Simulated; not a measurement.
# Pt_Mg (+1) in a 72-atom cell of MgF2 (P4_2/mnm), part 2 of 2

Aim: the structure, spin and electronic states of Pt_Mg in MgF2 (P4_2/mnm) with charge +1. The model is a cell of 72 host atoms with 1 Mg taken out and 1 Pt put in.

Plane-wave PAW DFT, PBEsol; relaxation and single points of a defect supercell at fixed charge in a uniform background.

So far: Starting point; Geometry, PBEsol.

## (3) Single point

Level of this step: plane-wave PAW DFT, PBEsol; single point of a charged defect supercell on the structure relaxed with PBEsol; PAW set soft_1.

Defect states can disperse in a cell of this size, so the energy is taken again at a 2×2×2 shifted mesh, on the relaxed structure. This run also reports how far each state near the gap is spread, and the spin density at the nuclei.

The sampling is now a 2×2×2 shifted mesh.

File qp1_M1.point/input.yaml:

```yaml
crystal:
  checkpoint: "../qp1_M1.relax.run"
  host: checkpoint
total_charge: 1
basis:
  ecutwfc: 420
  xc_grid: 2
hamiltonian:
  xc: pbesol
  pseudopotentials: { kind: paw, paw: { folder: soft_1 }, xc_functional: pbe }
kpoints:
  mp_grid: { grid: [2, 2, 2], shift: [0.5, 0.5, 0.5] }
magnetization:
  spin_polarized: true
  initial_magnetization: 1
  spin_locking: { lock_magnetization: hard }
scf:
  occupations: { method: fermi_dirac, width: 0.01 }
  max_iter: 100
output:
  forces: true
  eigenvalues: true
  charged_corrections:
    epsilon: [2.03, 2.03, 2.06]
    static_epsilon: [5.73, 5.73, 4.84]
    defect_position: [0.5, 0.5, 0.666667]
  eigenstates: { localisation: true }
  populations: true
  efg: {}
  band_densities: [{ bands: [v1, v1] }, { bands: [c1, c1] }]
  write_density: true
  write_potential: true
  volumetric_format: npy
checkpoint:
  read: "../qp1_M1.relax.run"
  write: "../qp1_M1.point.run"
  compress: false
  write_wavefunctions: false
  write_every: 100000
```

The run is started by

```console
$ dft run input.yaml --threads 4 --pin off --max-ram 7536MiB --backend cpu --events-out ev --progress --plain --runs-dir out
```

Numbers of over 12 decimals in the logs are rounded to 6 here.

The program printed:

```text
[...]
crystal.checkpoint: the structure is that of <dir>, a `relax` run, at its step 10: its result, under pbesol at a charge of 1 e; 72 atoms read, 0 with a starting moment; crystal.structure_sha256 for this input is
Pt: output.efg is read without spin–orbit coupling, which moves field gradients at and beside such atoms by some per cent and up to a factor of two; PAW files take it under magnetization.noncollinear and magnetization.spin_orbit
[...]
Crystal: 72 atoms, lattice volume = 791.292 Å³
Basis set: ecut = 420 eV, 15483 PW (Γ), exchange–correlation on 128×128×128 points (8 copies of the dense FFT grid, shifted against one another)
Bands: 364, of which v1, the nominal top of the filled ones, is band 292 counted from 1 (291 counted from 0)
Symmetry: 1 space group operations
[...]
k-points: 4 of 8 (time reversal used)
[...]
Starting moments: Σ|m| = 1 μB on 72 of 72 sites; this step starts from the density that it was given
[...]
iter 1 solved again at ethr=1.09e-8 eV; its pass at ethr=3.10e-3 eV (dr2=6.37e-5 eV) is discarded
[...]
SCF iter   4: F=-94900.292506 eV  HF=-94900.292506 eV  |F-HF|=1.02e-9  |Δ(HF+E_count)|=   9.33e-8  Δρ=3.38e-7 (↑3.38e-7 ↓3.35e-7)  dr2=3.67e-9  dr2_m=6.63e-11  M=1.000 μB ∫|m|=1.043 μB  ethr=1.11e-11  ⟨swp⟩=7.0  Hψ=13953  notcnv=0
SCF 1 converged in 4 iterations: F = -94900.292506 eV  dr2 = 3.67e-9
[...]
SCF converged after 4 iterations
Magnetization: 1.0000 μB (292.0000 up, 291.0000 down)
Absolute magnetization: 1.0436 μB (∫|ρ↑−ρ↓|, with the PAW one-centre terms)
[...]
Per-site moments (μB) at R_I (Å): [(-2.870786310517659e-6, 0.819862), (7.038079134425821e-7, 0.816284), (0.000107392, 0.819827), [... 69 left out ...]
Free energy (F): -94900.292506 eV
[...]
Internal energy: -94900.292506 eV  (E = F + TS)
E sigma→0 (E₀):  -94900.292506 eV
Fermi energy:    5.375779 (↑ 5.432509, ↓ 4.740728) eV
[...]
--- Forces (eV/Å), atoms counted from 1 ---
  atom   1  Mg     0.00000074     0.00014299    -0.00033093
  atom   2  Mg     0.00011694    -0.00044039     0.00006376
  [... 12 atoms left out ...]
  atom  15  F      0.00004858     0.00026422    -0.00018403
  [... 12 atoms left out ...]
  atom  28  F      0.00010847     0.00002082     0.00105225
  [... 5 atoms left out ...]
  atom  34  F      0.00112505    -0.00109773    -0.00163514
  [... 13 atoms left out ...]
  atom  48  F      0.00022204    -0.00006194     0.00064769
  [... 2 atoms left out ...]
  atom  51  F     -0.00029056     0.00010206     0.00004485
  [... 2 atoms left out ...]
  atom  54  F     -0.00018715     0.00003896     0.00020588
  [... 1 atom left out ...]
  atom  56  Mg    -0.00100161     0.00078242    -0.00014222
  [... 5 atoms left out ...]
  atom  62  Mg     0.00116552     0.00007799     0.00131028
  [... 5 atoms left out ...]
  atom  68  Pt    -0.00022379     0.00162645    -0.00172349
  [... 2 atoms left out ...]
  atom  71  F     -0.00090979    -0.00156566     0.00159030
  [... 1 atom left out ...]
  max |Σ_I F_I| component: 1.64e-6 eV/Å
--- PAW observables at the nuclei: V_zz in 10²¹ V/m², potentials from the cell's mean, atoms counted from 1 ---
  [... 28 lines on atoms farther from the defect left out ...]
  atom  15  F  V_zz =   +17.973015   η = 0.3739   by run symmetry: allowed
            electrostatic potential = -734.274988 V   contact ρ = 3115.873747 e/Å³   contact ρ_s (e/Å³): all electrons +0.099244, valence +0.120125
  [... 24 lines on atoms farther from the defect left out ...]
  atom  28  F  V_zz =   +16.775506   η = 0.4650   by run symmetry: allowed
[...]
atom  34  F  V_zz =    +8.555510   η = 0.9960   by run symmetry: allowed
[...]
atom  48  F  V_zz =    +8.556746   η = 0.9958   by run symmetry: allowed
[...]
atom  51  F  V_zz =    -4.649626   η = 0.3324   by run symmetry: allowed
[...]
atom  54  F  V_zz =   +16.775181   η = 0.4650   by run symmetry: allowed
[...]
atom  56  Mg V_zz =    +0.764618   η = 0.3716   by run symmetry: allowed
[...]
atom  62  Mg V_zz =    +0.764587   η = 0.3723   by run symmetry: allowed
[...]
atom  68  Pt V_zz =   -31.416845   η = 0.0070   by run symmetry: allowed
[...]
atom  71  F  V_zz =   +17.972642   η = 0.3740   by run symmetry: allowed
[...]
F Makov-Payne    = n/a  (the rows are of the electrons' constant alone; dft place-levels tells what screens the charge)
[...]
--- Band table (eV; the first three rows and the last of 8) ---
[...]
[... further k-points left out ...]
--- Löwdin populations: 72 sites ---
  site symbol       q [e]    m [muB]
     0     Mg      8.3423    -0.0000
     1     Mg      8.3411     0.0000
  [... 12 atoms left out ...]
    14      F      7.5749     0.0113
  [... 12 atoms left out ...]
    27      F      7.5740     0.0194
  [... 5 atoms left out ...]
    33      F      7.6700     0.1281
  [... 13 atoms left out ...]
    47      F      7.6700     0.1281
  [... 2 atoms left out ...]
    50      F      7.7749     0.0001
  [... 2 atoms left out ...]
    53      F      7.5740     0.0194
  [... 1 atom left out ...]
    55     Mg      8.3430    -0.0003
  [... 5 atoms left out ...]
    61     Mg      8.3430    -0.0003
  [... 5 atoms left out ...]
    67     Pt     16.5093     0.6656
  [... 2 atoms left out ...]
    70      F      7.5750     0.0113
  [... 1 atom left out ...]
  spilling = 0.004223 (of n_electrons = 583.000000)
--- Band densities, each state counted as filled ---
  window                                       electrons  max residual (eV)  cut levels
  bands: [v1, v1]                    1.000000 + 1.000000             4.5e-5           0
  bands: [c1, c1]                    1.000000 + 1.000000             7.0e-5           0
```

It took 3.3 min on 4 threads of Arm Neoverse V1, shared host; peak memory 5.3 GiB; 13 min of CPU time.

Under PBEsol at a 2×2×2 shifted mesh the largest force component on this structure is 0.00 eV/Å.

From eigenstates.tsv, first k-point; energies on the run's zero. The participation number counts the atoms that a state is spread over, of 72; bands count from 0.

```
spin  band  energy (eV)  occupation  participation  largest share on  share
down   285        2.250        1.00           23.5               F58   0.07
down   286        2.308        1.00           17.9               F21   0.10
down   287        2.463        1.00           35.1                F4   0.04
down   288        3.284        1.00            1.8              Pt68   0.73
down   289        3.481        1.00            2.4              Pt68   0.63
down   290        3.619        1.00            2.3              Pt68   0.65
down   291        5.863        0.00            2.4              Pt68   0.62
down   292        6.230        0.00            2.7              Pt68   0.58
down   293        9.626        0.00           26.6              Pt68   0.12
down   294       10.675        0.00           41.9              Pt68   0.09
down   295       11.245        0.00           56.1               F33   0.03
  up   286        2.303        1.00           18.2               F21   0.10
  up   287        2.460        1.00           35.2               F24   0.05
  up   288        3.037        1.00            1.9              Pt68   0.71
  up   289        3.262        1.00            2.5              Pt68   0.61
  up   290        3.399        1.00            2.4              Pt68   0.62
  up   291        4.889        1.00            2.6              Pt68   0.58
  up   292        5.977        0.00            2.7              Pt68   0.57
  up   293        9.569        0.00           23.0              Pt68   0.14
  up   294       10.633        0.00           43.5              Pt68   0.09
  up   295       11.240        0.00           56.1               F33   0.03
  up   296       11.290        0.00           58.2                F3   0.03
```

Under PBEsol at the first k-point of a 2×2×2 shifted mesh, the highest filled state is spin up, spread over 3 of 72 atoms, and the lowest empty one, 0.97 eV above it, is spin down, spread over 2 of 72 atoms.

Löwdin populations of the atoms near the centre, and their excess over far atoms of the same element, which can also hold differences between inequivalent host sites (the log counts sites from 0):

```
atom  distance from the centre (Å)  electrons  excess
Pt68                          0.01     16.509       -
 F71                          1.97      7.575  -0.200
 F15                          1.98      7.575  -0.200
 F54                          1.99      7.574  -0.201
 F28                          1.99      7.574  -0.201
 F48                          2.20      7.670  -0.105
 F34                          2.21      7.670  -0.105
Mg62                          3.13      8.343   0.001
```

The largest moments in the atoms' spheres: Pt68 0.52, F48 0.12, F34 0.12, F28 0.02, F54 0.02, F15 0.01 μB.

Isotropic hyperfine couplings from the contact spin densities (Fermi contact term with core polarisation, no dipolar part), the largest:

```
atom  isotope  distance from the centre (Å)  contact spin density (e/Å³)  A (MHz)
 F48      19F                          2.20                        0.897    559.1
 F34      19F                          2.21                        0.896    558.8
 F54      19F                          1.99                        0.138     85.8
 F28      19F                          1.99                        0.138     85.8
Pt68    195Pt                          0.01                        0.432     62.5
 F15      19F                          1.98                       0.0992     61.9
 F71      19F                          1.97                       0.0992     61.9
 F47      19F                          4.71                      0.00999      6.2
 F21      19F                          4.72                      0.00998      6.2
 F23      19F                          4.72                      0.00998      6.2
```

Spin density in the ab plane at fractional z = 0.667, through the centre, with atoms of Mg and F and Pt within 0.45 Å of it.

Values in e/Å³, 13 rows by 16 columns, each cell a mean:
```
0.00 0.00 0.00 0.00 0.00 0.00 0.00 0.00 0.00 0.00 0.00 0.00 0.00 0.00 0.00 0.00
0.00 0.00 0.00 0.00 0.00 0.00 0.00 0.00 0.00 0.00 0.00 0.00 0.00 0.00 0.00 0.00
0.00 0.00 0.00 0.00 0.00 0.00 0.00 0.00 0.00 0.00 0.00 0.00 0.00 0.00 0.00 0.00
0.00 0.00 0.00 0.00 0.00 0.00 0.00 0.00 0.00 0.00 0.00 0.00 0.00 0.00 0.00 0.00
0.00 0.00 0.00 0.00 0.00 0.00 0.00 0.00 0.00 0.00 0.02 0.00 0.00 0.00 0.00 0.00
0.00 0.00 0.00 0.00 0.00 0.00 0.01 0.07 0.09 0.04 0.00 0.00 0.00 0.00 0.00 0.00
0.00 0.00 0.00 0.00 0.00 0.00 0.01 0.16 0.20 0.04 0.00 0.00 0.00 0.00 0.00 0.00
0.00 0.00 0.00 0.00 0.00 0.01 0.01 0.05 0.03 0.01 0.00 0.00 0.00 0.00 0.00 0.00
0.00 0.00 0.00 0.00 0.00 0.01 0.01 0.00 0.00 0.00 0.00 0.00 0.00 0.00 0.00 0.00
0.00 0.00 0.00 0.00 0.00 0.00 0.00 0.00 0.00 0.00 0.00 0.00 0.00 0.00 0.00 0.00
0.00 0.00 0.00 0.00 0.00 0.00 0.00 0.00 0.00 0.00 0.00 0.00 0.00 0.00 0.00 0.00
0.00 0.00 0.00 0.00 0.00 0.00 0.00 0.00 0.00 0.00 0.00 0.00 0.00 0.00 0.00 0.00
0.00 0.00 0.00 0.00 0.00 0.00 0.00 0.00 0.00 0.00 0.00 0.00 0.00 0.00 0.00 0.00
```
Columns run along a (9.3 Å), rows up along b (9.3 Å). Atoms in or near the plane, at fractional coordinates: Mg at (0.00, 0.00), F at (0.35, 0.35), F at (0.15, 0.15), Mg at (0.00, 0.50), F at (0.35, 0.85), F at (0.15, 0.65), Mg at (0.50, 0.00), F at (0.85, 0.35), F at (0.65, 0.15), Pt at (0.50, 0.50), F at (0.85, 0.85), F at (0.65, 0.65).

Electrostatic potential energy in the ab plane at fractional z = 0.667, through the centre, with atoms of Mg and F and Pt within 0.45 Å of it. With pseudopotentials it is smooth inside the atoms' cores, unlike the true potential.

Ten even steps from '_' (-61 eV) to '@' (11 eV), each cell a mean:
```
__::##@@@@@@@@@@@@@@%%++____::##@@@@@@@@@@@@@@%%++__
++##%%@@@@@@@@@@@@%%%%%%**++##%%@@@@@@@@@@@@%%%%%%**
%%@@@@@@@@@@@@%%++--++%%@@%%@@@@@@@@@@@@%%==--**%%@@
@@@@@@@@@@@@@@##--::==%%@@@@@@@@@@@@@@@@##--::==%%@@
@@@@@@@@@@@@@@%%++==**@@@@@@@@@@@@@@@@@@%%++==**@@@@
@@@@@@@@@@@@@@@@@@%%@@@@@@@@@@@@@@@@@@@@@@@@%%@@@@@@
@@@@@@##**%%@@@@@@@@@@@@@@@@@@@@##**%%@@@@@@@@@@@@@@
@@@@##==--++@@@@@@@@@@@@@@@@@@##----++@@@@@@@@@@@@@@
@@@@##--::==@@@@@@@@@@@@@@%%%%**::::++@@@@@@@@@@@@@@
##%%%%**++%%@@@@@@@@@@##**++**##++++%%@@@@@@@@@@%%%%
::++%%@@@@@@@@@@@@@@%%==..__..**%%@@@@@@@@@@@@%%##--
__..##@@@@@@@@@@@@@@##..______==%%@@@@@@@@@@@@%%==__
__::##@@@@@@@@@@@@@@##::______++%%@@@@@@@@@@@@%%++..
++##%%@@@@@@@@@@%%####++--::==##@@@@@@@@@@%%%%%%%%**
%%@@@@@@@@@@@@%%==--==%%%%##%%@@@@@@@@@@%%==--++%%@@
@@@@@@@@@@@@@@##--::==%%@@@@@@@@@@@@@@@@##--::==%%@@
@@@@@@@@@@@@@@%%++==**@@@@@@@@@@@@@@@@@@%%++==##@@@@
@@@@@@@@@@@@@@@@@@@@@@@@@@@@@@@@@@@@@@@@@@@@@@@@@@@@
@@@@@@##**%%@@@@@@@@@@@@@@@@@@@@##**%%@@@@@@@@@@@@@@
@@@@##----++@@@@@@@@@@@@@@@@@@##----++@@@@@@@@@@@@@@
@@@@##--::++@@@@@@@@@@@@@@@@@@**----++@@@@@@@@@@@@@@
##%%%%****%%@@@@@@@@@@%%%%##%%%%****%%@@@@@@@@@@%%%%
..++%%@@@@@@@@@@@@@@%%##--::==%%@@@@@@@@@@@@@@%%##--
__..##@@@@@@@@@@@@@@%%==____..##@@@@@@@@@@@@@@%%==__
```
Columns run along a (9.3 Å; values clipped at the 3rd and 97th percentile), rows up along b (9.3 Å). Atoms in or near the plane, at fractional coordinates: Mg at (0.00, 0.00), F at (0.35, 0.35), F at (0.15, 0.15), Mg at (0.00, 0.50), F at (0.35, 0.85), F at (0.15, 0.65), Mg at (0.50, 0.00), F at (0.85, 0.35), F at (0.65, 0.15), Pt at (0.50, 0.50), F at (0.85, 0.85), F at (0.65, 0.65).

Valence density in the ab plane at fractional z = 0.667, through the centre, with atoms of Mg and F and Pt within 0.45 Å of it. It is the smooth field of the valence electrons, not physical close to the nuclei.

Values in e/Å³, 13 rows by 16 columns, each cell a mean:
```
 6  0  0  0  0  0  0  4  6  0  0  0  0  0  0  3
 0  0  0  0  1  7  4  0  0  0  0  0  1  7  3  0
 0  0  0  0  1  4  2  0  0  0  0  0  1  4  2  0
 0  1  2  1  0  0  0  0  0  1  2  1  0  0  0  0
 0  2  9  3  0  0  0  0  0  2  9  3  0  0  0  0
 3  0  1  0  0  0  1  4  4  1  1  0  0  0  0  2
14  1  0  0  0  0  1  7  9  3  0  0  0  0  0  8
 1  0  0  0  0  3  2  2  2  1  0  0  1  3  1  0
 0  0  0  0  1  8  4  0  0  0  0  0  1  9  4  0
 0  0  0  0  0  1  0  0  0  0  0  0  0  1  0  0
 0  1  8  3  0  0  0  0  0  2  8  3  0  0  0  0
 0  1  5  2  0  0  0  0  0  1  5  2  0  0  0  0
12  1  0  0  0  0  0  7 11  1  0  0  0  0  0  7
```
Columns run along a (9.3 Å), rows up along b (9.3 Å). Atoms in or near the plane, at fractional coordinates: Mg at (0.00, 0.00), F at (0.35, 0.35), F at (0.15, 0.15), Mg at (0.00, 0.50), F at (0.35, 0.85), F at (0.15, 0.65), Mg at (0.50, 0.00), F at (0.85, 0.35), F at (0.65, 0.15), Pt at (0.50, 0.50), F at (0.85, 0.85), F at (0.65, 0.65).

From the caveats of place-levels on the PBEsol run of this state at a 2×2×2 shifted mesh, each cut to its opening words:

- charge +1 (1 μB): its alignment with the host at atomic sites is doubtful: the mean over the far sites moves by +0.0902 eV from their farther parts to their nearer, more than [...]
- charge +1 (1 μB): its displacements don't fall off away from the defect: farther atoms stand 0.015 Å off the host's places
- charge +1 (1 μB): flagged: stability check not made

## (4) Outcome

| Quantity | Value |
| --- | --- |
| charge | +1 |
| total moment | 1.00 μB, locked in the input |
| energy gained in the first finished relaxation of this state as set up | 1.49 eV, from the randomly displaced start |
| largest displacement from the ideal sites | 0.20 Å |
| neighbours of Pt68 | F 1.97, F 1.97, F 1.99, F 1.99, F 2.20, F 2.20 Å |
| correction by place-levels, image charge and alignment (PBEsol) | 0.68 eV |
| move of Pt68 off its site | 0.00 Å |
| highest filled state at the first k-point | spin up, spread over 3 of 72 atoms |
| lowest empty state at the first k-point | 0.97 eV above it, spin down, spread over 2 of 72 atoms |
| largest moment in an atom's sphere | 0.52 μB on Pt68 |
| largest contact hyperfine coupling | 559 MHz (19F, F48) |

What this shows: At charge +1 the cell relaxes by 1.49 eV from its start (a figure that depends in part on that start) in its first finished relaxation; after the last one (PBEsol) atoms stand up to 0.20 Å from the ideal sites; at the first k-point the highest filled state is spread over 3 of 72 atoms and the lowest empty one lies 0.97 eV above it. place-levels (PBEsol) holds charge +1 at 1 μB, and puts (+1/0) at 3.02 eV above the valence top, with a gap of 6.89 eV. The energy fell by 1.494 eV from the randomly displaced start; against the sites as typed, F34 ends farthest off, by 0.20 Å, once the mean shift is taken out. Against a neutral run at the same places, place-levels reads the difference in charge as narrow (1.28 Å where it is widest against the cell, wide from 1.59 Å); the carrier so read can be that of either run. Limits: PBEsol makes the gap too small and tends to spread out bound carriers; spin–orbit coupling, which can matter with heavy atoms, is left out.

[Logs are printed without paths, hosts, clocks, repeated set-up lines and the standing remarks that a program may print on its own settings, such as how far it seeks lower states.]

[Hosts, paths, dates, database ids (printed as entryN), source tags and the programs' standing remarks are cut or masked in the printed files.]

[A defect's name tells the site on which it was built; relaxed atoms can leave that site.]

[For some hosts the program warned that the k-mesh of the response run may be too coarse for force constants and the static dielectric constant; such warnings are not shown here.]
